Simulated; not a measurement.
Entries from a set of simulations; values are calculated unless marked as measured.

### Convergence of a linear-scaling basis for P6_3/mmc (COD entry) Sr2MgAl3, size series (2352 atoms)

The cell holds 2352 atoms: 784 Sr, 392 Mg and 1176 Al. Cell: a = 44.589 Å, b = 44.589 Å, c = 40.560 Å, α = 90.0°, β = 90.0°, γ = 120.0°. It derives from Sr2MgAl3 (P6_3/mmc, COD entry), repeated 7×7×4. P6_3/mmc (COD entry) Sr2MgAl3 (cell 6.37, 6.37, 10.14, 90, 90, 120), 7 x 7 x 4 conventional cells; every coordinate displaced by a Gaussian of 0.08 A.

* method: Kohn-Sham DFT, PBE, PAW (set soft_2), localised support functions (high) (and 2 further levels or steps)
* program: unnamed code
* settings of one run: cutoff 420 eV, 1×1×1 k-mesh, Methfessel-Paxton occupations, smearing width 0.15 eV, threads 32, outputs asked (forces), repeats 1×1×1, support accuracy high, density matrix full, support spacing 0.220337 Å, support radius 5.52326 Å
* cost: 10 runs, 12 min in all on 1 × NVIDIA GB200 with 32 threads of Arm Neoverse V2, shared host (the runs of this entry)
* notes: One k-point samples the zone, so gaps and level spacings can miss the band edges. The program’s warnings: band table not solved further, support correction uncertain and symmetry auto disabled. 209 levels are partly filled, by over 2 % (at Γ alone), as in a metal.
* free energy per atom: -1770.8916 eV/atom
* density: 2.614 g/cm³
* r.m.s. force component: 0.198 eV/Å
* wall time of the 9 DFT runs: 12 min

Of the numerical variants, support functions medium, radius 6.23 Å (0.075 %), support functions medium, radius 6.92 Å (0.076 %), support functions medium, radius 5.54 Å (0.077 %), support functions medium, radius 5.17 Å (0.078 %), support functions medium, radius 4.85 Å (0.091 %), support functions medium (0.13 %), support functions low (0.14 %) and support functions medium, radius 4.48 Å (0.18 %) stay within 1 % of the reference. Support functions low takes 53 % of the reference's time and keeps forces within 0.14 %.

[Hosts, paths, dates, database ids (printed as entryN), source tags and the programs' standing remarks are cut or masked in the printed files.]
